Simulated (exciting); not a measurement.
# TlF: the Tl L₃ edge from the Bethe–Salpeter equation

How far do the exchange and direct terms reshape the Tl L₃ edge of TlF?

Program: exciting sodium. Level of theory: X-ray absorption, core-level Bethe-Salpeter equation, exchange and statically screened direct term, Tamm-Dancoff, all-electron LAPW+lo LDA. Results are calculated unless marked as measured.

This is a report of a sequence of runs, with most program output left out.

### Step 1. Starting point

Symmetry: Fm-3m, No. 225, cubic system. The conventional cell has a = 5.548 Å, b = 5.548 Å, c = 5.548 Å, α = 90.00°, β = 90.00°, γ = 90.00°. Nearest to Tl lie 6 F at 2.77 Å. Nearest to F lie 6 Tl at 2.77 Å. Farther neighbours and most contacts between anions are not listed.

Coordinates:

```cif
data_structure
_symmetry_space_group_name_H-M 'Fm-3m'
_symmetry_Int_Tables_number 225
_cell_length_a 5.5482
_cell_length_b 5.5482
_cell_length_c 5.5482
_cell_angle_alpha 90.000
_cell_angle_beta 90.000
_cell_angle_gamma 90.000
_cell_volume 170.79
loop_
_atom_site_label
_atom_site_type_symbol
_atom_site_symmetry_multiplicity
_atom_site_Wyckoff_symbol
_atom_site_fract_x
_atom_site_fract_y
_atom_site_fract_z
_atom_site_occupancy
Tl1 Tl 4 a 0.00000 0.00000 0.00000 1
F1 F 4 b 0.50000 0.00000 0.00000 1
```

Differences between curves are given as r.m.s. difference over r.m.s. height.

### Step 2. The self-consistent potential

The species files are the program's own, with muffin-tin radii set in the input.

input.xml

```
<input>
  <title>TlF</title>
  <structure speciespath="." autormt="false" epslat="1.0e-5">
    <crystal>
      <basevect>0.0000000000 5.2423310899 5.2423310899</basevect>
      <basevect>5.2423310899 0.0000000000 5.2423310899</basevect>
      <basevect>5.2423310899 5.2423310899 0.0000000000</basevect>
    </crystal>
    <species speciesfile="Tl.xml" rmt="2.300">
      <atom coord="0.0000000000 0.0000000000 0.0000000000"/>
    </species>
    <species speciesfile="F.xml" rmt="2.300">
      <atom coord="0.5000000000 0.5000000000 0.5000000000"/>
    </species>
  </structure>
  <groundstate do="fromscratch" xctype="LDA_PW" ngridk="4 4 4" rgkmax="7" gmaxvr="14" nempty="8" swidth="0.001" maxscl="100" epsengy="1e-5"/>
</input>
```

Run with:

```console
OMP_NUM_THREADS=1 mpirun -n 4 exciting
```

Elapsed: 20 s, on 4 MPI ranks of Arm Neoverse V1, shared host.

The warnings file holds hints only, no warning.

The mesh shows a gap of 1.86 eV. Core levels (Dirac, from the valence top):

| atom | level | energy (eV) |
| --- | --- | --- |
| Tl | 3s1/2 | -3621.1 |
| Tl | 3p1/2 | -3347.2 |
| Tl | 3p3/2 | -2888.5 |
| Tl | 3d3/2 | -2435.7 |
| Tl | 3d5/2 | -2337.7 |
| Tl | 4s1/2 | -802.8 |
| Tl | 4p1/2 | -684.9 |
| Tl | 4p3/2 | -573.1 |
| Tl | 4d3/2 | -380.5 |
| Tl | 4d5/2 | -359.7 |
| Tl | 4f5/2 | -110.7 |
| Tl | 4f7/2 | -106.1 |
| Tl | 5s1/2 | -124.8 |

### Step 3. A richer basis for the empty states

Each species file gets more local orbitals, built from u and its energy derivative at 0.15 Ha and u at 0.9 Ha.

input.xml is that of step 2.

SPECIES.xml, added lines

```
<lo l="L">  <!-- L = 0, 1, 2, and 3 from Cs on -->
  <wf matchingOrder="0" trialEnergy="0.1500" searchE="false"/>
  <wf matchingOrder="1" trialEnergy="0.1500" searchE="false"/>
  <wf matchingOrder="0" trialEnergy="0.9000" searchE="false"/>
</lo>
```

Run with:

```console
OMP_NUM_THREADS=1 mpirun -n 4 exciting
```

Run time: 20 s. Hardware: 4 MPI ranks.

Against the first ground state the total energy moves by -5 meV an atom and the gap by -0.01 eV.

### Step 4. Screening, kernels and BSE for Tl atom 1

The absorber has 6 F at 2.77 Å (octahedral, site symmetry m-3m).

Edit input.xml of step 3 so:

```diff
@@ -15,3 +15,19 @@
   </structure>
-  <groundstate do="fromscratch" xctype="LDA_PW" ngridk="4 4 4" rgkmax="7" gmaxvr="14" nempty="8" swidth="0.001" maxscl="100" epsengy="1e-5"/>
+  <groundstate do="skip" xctype="LDA_PW" ngridk="4 4 4" rgkmax="7" gmaxvr="14" nempty="8" swidth="0.001" maxscl="100" epsengy="1e-5"/>
+  <xs xstype="BSE" ngridk="4 4 4" ngridq="4 4 4" vkloff="0.097 0.273 0.493" rgkmax="7" nempty="21" gqmax="3" lmaxapwwf="5" lmaxemat="3" broad="0.10400" tevout="true">
+    <energywindow intv="459.795 461.412" points="439"/>
+    <screening screentype="full" nempty="39"/>
+    <BSE xas="true" xasspecies="1" xasatom="1" xasedge="L3" bsetype="singlet" nstlxas="1 17"/>
+    <qpointset>
+      <qpoint>0 0 0</qpoint>
+    </qpointset>
+    <plan>
+      <doonly task="xsgeneigvec"/>
+      <doonly task="writepmatxs"/>
+      <doonly task="scrgeneigvec"/>
+      <doonly task="scrwritepmat"/>
+      <doonly task="screen"/>
+      <doonly task="scrcoulint"/>
+    </plan>
+  </xs>
 </input>
```

input.xml for the exchange start (cutoff and plan only)

```
  gqmax="2"
  <plan>
    <doonly task="exccoulint"/>
  </plan>
```

input.xml for the last start (plan only)

```
  <plan>
    <doonly task="bse"/>
  </plan>
```

Run with:

```console
OMP_NUM_THREADS=1 mpirun -n 4 exciting
OMP_NUM_THREADS=1 mpirun -n 4 exciting
OMP_NUM_THREADS=4 exciting
```

Run time: 8.8 min. Hardware: 4 MPI ranks.

Wall time by task: xsgeneigvec 5.1 s, writepmatxs 8 s, scrgeneigvec 2.3 s, scrwritepmat 2.4 s, screen 31 s, scrcoulint 2 min, exccoulint 5.3 min, bse 39 s.

The Tl L₃ spectrum of Tl atom 1 (energy from the Kohn–Sham onset, core level to the lowest empty state found on the meshes used, 12523.67 eV; the ground-state mesh sets it, and the shifted mesh has its lowest transition 0.35 eV above it; Im ε scaled to the maximum of the singlet run; cut below the end of the band set):

| E (eV) | Im ε |
| --- | --- |
| -12.0 | 0.03 |
| -11.5 | 0.03 |
| -11.0 | 0.04 |
| -10.5 | 0.04 |
| -10.0 | 0.04 |
| -9.5 | 0.04 |
| -9.0 | 0.04 |
| -8.5 | 0.05 |
| -8.0 | 0.05 |
| -7.5 | 0.05 |
| -7.0 | 0.05 |
| -6.5 | 0.06 |
| -6.0 | 0.06 |
| -5.5 | 0.07 |
| -5.0 | 0.07 |
| -4.5 | 0.08 |
| -4.0 | 0.08 |
| -3.5 | 0.09 |
| -3.0 | 0.10 |
| -2.5 | 0.11 |
| -2.0 | 0.12 |
| -1.5 | 0.14 |
| -1.0 | 0.15 |
| -0.5 | 0.17 |
| 0.0 | 0.19 |
| 0.5 | 0.22 |
| 1.0 | 0.24 |
| 1.5 | 0.27 |
| 2.0 | 0.29 |
| 2.5 | 0.32 |
| 3.0 | 0.34 |
| 3.5 | 0.37 |
| 4.0 | 0.39 |
| 4.5 | 0.42 |
| 5.0 | 0.45 |
| 5.5 | 0.49 |
| 6.0 | 0.54 |
| 6.5 | 0.59 |
| 7.0 | 0.65 |
| 7.5 | 0.71 |
| 8.0 | 0.76 |
| 8.5 | 0.82 |
| 9.0 | 0.87 |
| 9.5 | 0.92 |
| 10.0 | 0.95 |
| 10.5 | 0.98 |
| 11.0 | 1.00 |
| 11.5 | 1.00 |
| 12.0 | 0.98 |
| 12.5 | 0.95 |
| 13.0 | 0.91 |
| 13.5 | 0.87 |
| 14.0 | 0.83 |
| 14.5 | 0.79 |
| 15.0 | 0.75 |
| 15.5 | 0.71 |
| 16.0 | 0.68 |
| 16.5 | 0.66 |
| 17.0 | 0.65 |
| 17.5 | 0.64 |
| 18.0 | 0.64 |
| 18.5 | 0.65 |
| 19.0 | 0.66 |
| 19.5 | 0.67 |
| 20.0 | 0.68 |
| 20.5 | 0.69 |
| 21.0 | 0.69 |
| 21.5 | 0.68 |

Maxima (height): 11.2 eV (1.00) and 20.7 eV (0.69).

The Hamiltonian has 4352 rows. The lowest groups of eigenvalues and the brightest ones, on the scale above (the program counts from the shifted mesh's onset, 0.35 eV higher). Core spinors bring spin-forbidden partners, so dark means forbidden by spin or by symmetry, and the shifted mesh splits states that symmetry would keep together:

| energy (eV) | states within 10 meV | relative strength |
| --- | --- | --- |
| -0.561 | 4 | 0.0011 |
| -0.527 | 4 | 5.5e-4 |
| -0.455 | 4 | 4.8e-4 |
| -0.021 | 4 | 0.0017 |
| 0.129 | 4 | 0.013 |
| 0.188 | 4 | 0.017 |
| 1.473 | 8 | 0.054 |
| 7.323 | 8 | 1.00 |
| 7.883 | 4 | 0.38 |
| 8.017 | 4 | 0.39 |
| 8.909 | 8 | 0.54 |
| 11.031 | 8 | 0.66 |
| 11.072 | 4 | 0.69 |
| 11.298 | 8 | 0.55 |

### Step 5. Independent particles

Edit input.xml of step 4 so:

```diff
@@ -19,3 +19,3 @@
     <screening screentype="full" nempty="39"/>
-    <BSE xas="true" xasspecies="1" xasatom="1" xasedge="L3" bsetype="singlet" nstlxas="1 17"/>
+    <BSE xas="true" xasspecies="1" xasatom="1" xasedge="L3" bsetype="IP" nstlxas="1 17"/>
     <qpointset>
@@ -24,8 +24,3 @@
     <plan>
-      <doonly task="xsgeneigvec"/>
-      <doonly task="writepmatxs"/>
-      <doonly task="scrgeneigvec"/>
-      <doonly task="scrwritepmat"/>
-      <doonly task="screen"/>
-      <doonly task="scrcoulint"/>
+      <doonly task="bse"/>
     </plan>
```

Run with:

```console
OMP_NUM_THREADS=4 exciting
```

Wall time 3 s (4 threads).

Maxima (height): 14.7 eV (0.88). Against the singlet run the r.m.s. difference is 31 %. Moving the earlier curve by +3.7 eV leaves 12 %. The highest maximum lies at 14.7 eV (0.88), against 11.2 eV (1.00).

### Step 6. Exchange alone

Edit input.xml of step 5 so:

```diff
@@ -19,3 +19,3 @@
     <screening screentype="full" nempty="39"/>
-    <BSE xas="true" xasspecies="1" xasatom="1" xasedge="L3" bsetype="IP" nstlxas="1 17"/>
+    <BSE xas="true" xasspecies="1" xasatom="1" xasedge="L3" bsetype="RPA" nstlxas="1 17"/>
     <qpointset>
```

Run with:

```console
OMP_NUM_THREADS=4 exciting
```

Elapsed: 40 s, on 4 threads.

Maxima (height): 14.7 eV (0.88). The spectrum is that of the independent-particle run within 1 %.

### Step 7. Direct term alone

Edit input.xml of step 6 so:

```diff
@@ -19,3 +19,3 @@
     <screening screentype="full" nempty="39"/>
-    <BSE xas="true" xasspecies="1" xasatom="1" xasedge="L3" bsetype="RPA" nstlxas="1 17"/>
+    <BSE xas="true" xasspecies="1" xasatom="1" xasedge="L3" bsetype="triplet" nstlxas="1 17"/>
     <qpointset>
```

Run with:

```console
OMP_NUM_THREADS=4 exciting
```

Wall time 40 s (4 threads).

Maxima (height): 11.2 eV (1.00) and 20.7 eV (0.69). The spectrum is that of the singlet run within 1 %.

### Step 8. Broadening

Changed against the first singlet run: half width (eV) from 2.83 to 8.49.

Edit input.xml of step 7 so:

```diff
@@ -16,6 +16,6 @@
   <groundstate do="skip" xctype="LDA_PW" ngridk="4 4 4" rgkmax="7" gmaxvr="14" nempty="8" swidth="0.001" maxscl="100" epsengy="1e-5"/>
-  <xs xstype="BSE" ngridk="4 4 4" ngridq="4 4 4" vkloff="0.097 0.273 0.493" rgkmax="7" nempty="21" gqmax="3" lmaxapwwf="5" lmaxemat="3" broad="0.10400" tevout="true">
+  <xs xstype="BSE" ngridk="4 4 4" ngridq="4 4 4" vkloff="0.097 0.273 0.493" rgkmax="7" nempty="21" gqmax="3" lmaxapwwf="5" lmaxemat="3" broad="0.31200" tevout="true">
     <energywindow intv="459.795 461.412" points="439"/>
     <screening screentype="full" nempty="39"/>
-    <BSE xas="true" xasspecies="1" xasatom="1" xasedge="L3" bsetype="triplet" nstlxas="1 17"/>
+    <BSE xas="true" xasspecies="1" xasatom="1" xasedge="L3" bsetype="singlet" nstlxas="1 17"/>
     <qpointset>
```

Run with:

```console
OMP_NUM_THREADS=4 exciting
```

Elapsed: 40 s, on 4 threads.

Against the singlet run the r.m.s. difference is 35 %. The highest maximum lies at 12.5 eV (0.56), against 11.2 eV (1.00). Only the width of each line changes; the area stays. A table step wider than the lines misses their tops.

| E (eV) | first run | this run |
| --- | --- | --- |
| -12.0 | 0.03 | 0.08 |
| -11.0 | 0.04 | 0.09 |
| -10.0 | 0.04 | 0.10 |
| -9.0 | 0.04 | 0.11 |
| -8.0 | 0.05 | 0.12 |
| -7.0 | 0.05 | 0.13 |
| -6.0 | 0.06 | 0.14 |
| -5.0 | 0.07 | 0.15 |
| -4.0 | 0.08 | 0.17 |
| -3.0 | 0.10 | 0.19 |
| -2.0 | 0.12 | 0.21 |
| -1.0 | 0.15 | 0.23 |
| 0.0 | 0.19 | 0.26 |
| 1.0 | 0.24 | 0.28 |
| 2.0 | 0.29 | 0.31 |
| 3.0 | 0.34 | 0.34 |
| 4.0 | 0.39 | 0.37 |
| 5.0 | 0.45 | 0.40 |
| 6.0 | 0.54 | 0.44 |
| 7.0 | 0.65 | 0.47 |
| 8.0 | 0.76 | 0.49 |
| 9.0 | 0.87 | 0.52 |
| 10.0 | 0.95 | 0.54 |
| 11.0 | 1.00 | 0.55 |
| 12.0 | 0.98 | 0.56 |
| 13.0 | 0.91 | 0.56 |
| 14.0 | 0.83 | 0.55 |
| 15.0 | 0.75 | 0.54 |
| 16.0 | 0.68 | 0.53 |
| 17.0 | 0.65 | 0.52 |
| 18.0 | 0.64 | 0.51 |
| 19.0 | 0.66 | 0.49 |
| 20.0 | 0.68 | 0.47 |
| 21.0 | 0.69 | 0.45 |

### Step 9. Local-field cutoff

Changed against the first singlet run: cutoff of the screened term (bohr⁻¹) from 3 to 4.

Edit input.xml of step 8 so:

```diff
@@ -16,3 +16,3 @@
   <groundstate do="skip" xctype="LDA_PW" ngridk="4 4 4" rgkmax="7" gmaxvr="14" nempty="8" swidth="0.001" maxscl="100" epsengy="1e-5"/>
-  <xs xstype="BSE" ngridk="4 4 4" ngridq="4 4 4" vkloff="0.097 0.273 0.493" rgkmax="7" nempty="21" gqmax="3" lmaxapwwf="5" lmaxemat="3" broad="0.31200" tevout="true">
+  <xs xstype="BSE" ngridk="4 4 4" ngridq="4 4 4" vkloff="0.097 0.273 0.493" rgkmax="7" nempty="21" gqmax="4" lmaxapwwf="5" lmaxemat="3" broad="0.10400" tevout="true">
     <energywindow intv="459.795 461.412" points="439"/>
@@ -24,3 +24,5 @@
     <plan>
-      <doonly task="bse"/>
+      <doonly task="xsgeneigvec"/>
+      <doonly task="screen"/>
+      <doonly task="scrcoulint"/>
     </plan>
```

input.xml for the exchange start (cutoff and plan only)

```
  gqmax="2"
  <plan>
    <doonly task="exccoulint"/>
  </plan>
```

input.xml for the last start (plan only)

```
  <plan>
    <doonly task="bse"/>
  </plan>
```

Run with:

```console
OMP_NUM_THREADS=1 mpirun -n 4 exciting
OMP_NUM_THREADS=1 mpirun -n 4 exciting
OMP_NUM_THREADS=4 exciting
```

Elapsed: 11 min, on 4 MPI ranks.

The spectrum is that of the singlet run within 1 %. 

| E (eV) | first run | this run |
| --- | --- | --- |
| -12.0 | 0.03 | 0.03 |
| -11.0 | 0.04 | 0.03 |
| -10.0 | 0.04 | 0.04 |
| -9.0 | 0.04 | 0.04 |
| -8.0 | 0.05 | 0.05 |
| -7.0 | 0.05 | 0.05 |
| -6.0 | 0.06 | 0.06 |
| -5.0 | 0.07 | 0.07 |
| -4.0 | 0.08 | 0.08 |
| -3.0 | 0.10 | 0.10 |
| -2.0 | 0.12 | 0.12 |
| -1.0 | 0.15 | 0.15 |
| 0.0 | 0.19 | 0.19 |
| 1.0 | 0.24 | 0.24 |
| 2.0 | 0.29 | 0.29 |
| 3.0 | 0.34 | 0.34 |
| 4.0 | 0.39 | 0.39 |
| 5.0 | 0.45 | 0.45 |
| 6.0 | 0.54 | 0.53 |
| 7.0 | 0.65 | 0.64 |
| 8.0 | 0.76 | 0.76 |
| 9.0 | 0.87 | 0.87 |
| 10.0 | 0.95 | 0.95 |
| 11.0 | 1.00 | 1.00 |
| 12.0 | 0.98 | 0.98 |
| 13.0 | 0.91 | 0.92 |
| 14.0 | 0.83 | 0.84 |
| 15.0 | 0.75 | 0.75 |
| 16.0 | 0.68 | 0.69 |
| 17.0 | 0.65 | 0.65 |
| 18.0 | 0.64 | 0.64 |
| 19.0 | 0.66 | 0.66 |
| 20.0 | 0.68 | 0.68 |
| 21.0 | 0.69 | 0.69 |

### Step 10. Another input

In this try the input is made faulty on purpose, to show what that does.

Edit input.xml of step 9 so:

```diff
@@ -16,3 +16,3 @@
   <groundstate do="skip" xctype="LDA_PW" ngridk="4 4 4" rgkmax="7" gmaxvr="14" nempty="8" swidth="0.001" maxscl="100" epsengy="1e-5"/>
-  <xs xstype="BSE" ngridk="4 4 4" ngridq="4 4 4" vkloff="0.097 0.273 0.493" rgkmax="7" nempty="21" gqmax="4" lmaxapwwf="5" lmaxemat="3" broad="0.10400" tevout="true">
+  <xs xstype="BSE" ngridk="2 2 2" ngridq="2 2 2" vkloff="0 0 0" rgkmax="7" nempty="21" gqmax="3" lmaxapwwf="5" lmaxemat="3" broad="0.10400" tevout="true">
     <energywindow intv="459.795 461.412" points="439"/>
@@ -25,2 +25,5 @@
       <doonly task="xsgeneigvec"/>
+      <doonly task="writepmatxs"/>
+      <doonly task="scrgeneigvec"/>
+      <doonly task="scrwritepmat"/>
       <doonly task="screen"/>
```

input.xml for the exchange start (cutoff and plan only)

```
  gqmax="2"
  <plan>
    <doonly task="exccoulint"/>
  </plan>
```

input.xml for the last start (plan only)

```
  <plan>
    <doonly task="bse"/>
  </plan>
```

Run time: 66 s. Hardware: 4 MPI ranks.

The input has a fault: a coarse mesh through the zone centre samples only symmetric points. In all it changes the k mesh from 4×4×4 to 2×2×2 and mesh offset from shifted to 0 0 0. Against the singlet run the r.m.s. difference is 14 %. The highest maximum lies at 10.8 eV (0.91), against 11.2 eV (1.00). The first bright state moves from 1.47 to 6.46 eV. The lowest bare transition of this run lies at 0.00 eV, against 0.35. A coarse mesh samples few band energies, and it inflates the long-range part of the attraction. Symmetric points repeat the same band energies.

| E (eV) | first run | this run |
| --- | --- | --- |
| -12.0 | 0.03 | 0.03 |
| -11.0 | 0.04 | 0.03 |
| -10.0 | 0.04 | 0.03 |
| -9.0 | 0.04 | 0.03 |
| -8.0 | 0.05 | 0.04 |
| -7.0 | 0.05 | 0.04 |
| -6.0 | 0.06 | 0.05 |
| -5.0 | 0.07 | 0.05 |
| -4.0 | 0.08 | 0.06 |
| -3.0 | 0.10 | 0.07 |
| -2.0 | 0.12 | 0.08 |
| -1.0 | 0.15 | 0.10 |
| 0.0 | 0.19 | 0.12 |
| 1.0 | 0.24 | 0.14 |
| 2.0 | 0.29 | 0.18 |
| 3.0 | 0.34 | 0.23 |
| 4.0 | 0.39 | 0.31 |
| 5.0 | 0.45 | 0.42 |
| 6.0 | 0.54 | 0.53 |
| 7.0 | 0.65 | 0.63 |
| 8.0 | 0.76 | 0.70 |
| 9.0 | 0.87 | 0.80 |
| 10.0 | 0.95 | 0.88 |
| 11.0 | 1.00 | 0.91 |
| 12.0 | 0.98 | 0.86 |
| 13.0 | 0.91 | 0.78 |
| 14.0 | 0.83 | 0.68 |
| 15.0 | 0.75 | 0.59 |
| 16.0 | 0.68 | 0.54 |
| 17.0 | 0.65 | 0.53 |
| 18.0 | 0.64 | 0.58 |
| 19.0 | 0.66 | 0.65 |
| 20.0 | 0.68 | 0.69 |
| 21.0 | 0.69 | 0.67 |

### Step 11. From independent particles to the full kernel

| level | curve passes 0.15 (eV) | highest maximum (eV) | its height |
| --- | --- | --- | --- |
| IP | 1.8 | 14.7 | 0.88 |
| RPA | 1.8 | 14.7 | 0.88 |
| direct only | -1.1 | 11.2 | 1.00 |
| singlet | -1.1 | 11.2 | 1.00 |

| E (eV) | IP | RPA | direct only | singlet |
| --- | --- | --- | --- | --- |
| -12.0 | 0.02 | 0.02 | 0.03 | 0.03 |
| -11.0 | 0.03 | 0.03 | 0.04 | 0.04 |
| -10.0 | 0.03 | 0.03 | 0.04 | 0.04 |
| -9.0 | 0.03 | 0.03 | 0.04 | 0.04 |
| -8.0 | 0.03 | 0.03 | 0.05 | 0.05 |
| -7.0 | 0.04 | 0.04 | 0.05 | 0.05 |
| -6.0 | 0.04 | 0.04 | 0.06 | 0.06 |
| -5.0 | 0.05 | 0.05 | 0.07 | 0.07 |
| -4.0 | 0.05 | 0.05 | 0.08 | 0.08 |
| -3.0 | 0.06 | 0.06 | 0.10 | 0.10 |
| -2.0 | 0.07 | 0.07 | 0.12 | 0.12 |
| -1.0 | 0.09 | 0.09 | 0.15 | 0.15 |
| 0.0 | 0.11 | 0.11 | 0.19 | 0.19 |
| 1.0 | 0.13 | 0.13 | 0.24 | 0.24 |
| 2.0 | 0.16 | 0.16 | 0.29 | 0.29 |
| 3.0 | 0.18 | 0.18 | 0.34 | 0.34 |
| 4.0 | 0.21 | 0.21 | 0.39 | 0.39 |
| 5.0 | 0.25 | 0.25 | 0.45 | 0.45 |
| 6.0 | 0.28 | 0.28 | 0.54 | 0.54 |
| 7.0 | 0.33 | 0.33 | 0.65 | 0.65 |
| 8.0 | 0.40 | 0.40 | 0.76 | 0.76 |
| 9.0 | 0.49 | 0.49 | 0.87 | 0.87 |
| 10.0 | 0.58 | 0.58 | 0.95 | 0.95 |
| 11.0 | 0.68 | 0.68 | 1.00 | 1.00 |
| 12.0 | 0.77 | 0.77 | 0.98 | 0.98 |
| 13.0 | 0.84 | 0.84 | 0.91 | 0.91 |
| 14.0 | 0.87 | 0.87 | 0.83 | 0.83 |
| 15.0 | 0.88 | 0.88 | 0.75 | 0.75 |
| 16.0 | 0.85 | 0.85 | 0.68 | 0.68 |
| 17.0 | 0.80 | 0.80 | 0.65 | 0.65 |
| 18.0 | 0.76 | 0.76 | 0.64 | 0.64 |
| 19.0 | 0.75 | 0.75 | 0.66 | 0.66 |
| 20.0 | 0.77 | 0.77 | 0.68 | 0.68 |
| 21.0 | 0.82 | 0.82 | 0.69 | 0.69 |

### Step 12. Outcome

| Quantity | Value |
| --- | --- |
| absorber and edge | Tl L₃, atom 1 |
| surroundings | 6 F at 2.77 Å (octahedral, site symmetry m-3m) |
| first bright state | 1.47 eV from the Kohn–Sham onset, on this mesh |
| highest maximum | 11.2 eV |
| cost of the BSE run | 8.8 min on 4 MPI ranks of Arm Neoverse V1, shared host; the last task ran on as many threads |

What this shows: Is a core exciton bound? No bright one: the first bright state (over 5 % of the brightest) lies at 1.47 eV from the Kohn–Sham onset and at 1.12 eV from the lowest bare transition of its own mesh; weaker or dark states reach down to -0.56 eV. Changing the half width (eV) from 2.83 to 8.49 alters the spectrum by 35 % r.m.s. Changing the cutoff of the screened term (bohr⁻¹) from 3 to 4 alters the spectrum by 1 % r.m.s. Exchange alone changes the independent-particle spectrum by 0.0 % r.m.s. Leaving exchange out of the full kernel changes the spectrum by 0.0 % r.m.s. Binding energies aren't converged on 64 k points, and fine structure above the first lines is partly noise of the mesh. The kernel cutoff is low for a compact core orbital, so the effect of exchange is a lower bound. The zero comes from the unshifted 4×4×4 ground-state mesh; it is exact only where the band minimum lies on that mesh. The conduction states carry no spin here, so the exchange coupling to the spinor core hole is only partly held. This core level is treated alone, with no coupling to its spin–orbit partner. The Kohn–Sham onset, 12524 eV, is no photon energy (tabulated edge of the element: 12658 eV): the scale needs a rigid shift. No quasiparticle correction widens the gap or stretches the bands. Vibrations and energy-dependent lifetimes are left out. The structure is a Materials Project entry, computed there, and may be a hypothetical form.

[Logs are printed without paths, hosts, clocks, repeated set-up lines and the standing remarks that a program may print on its own settings, such as how far it seeks lower states.]

[Hosts, paths, dates, database ids (printed as entryN), source tags and the programs' standing remarks are cut or masked in the printed files.]
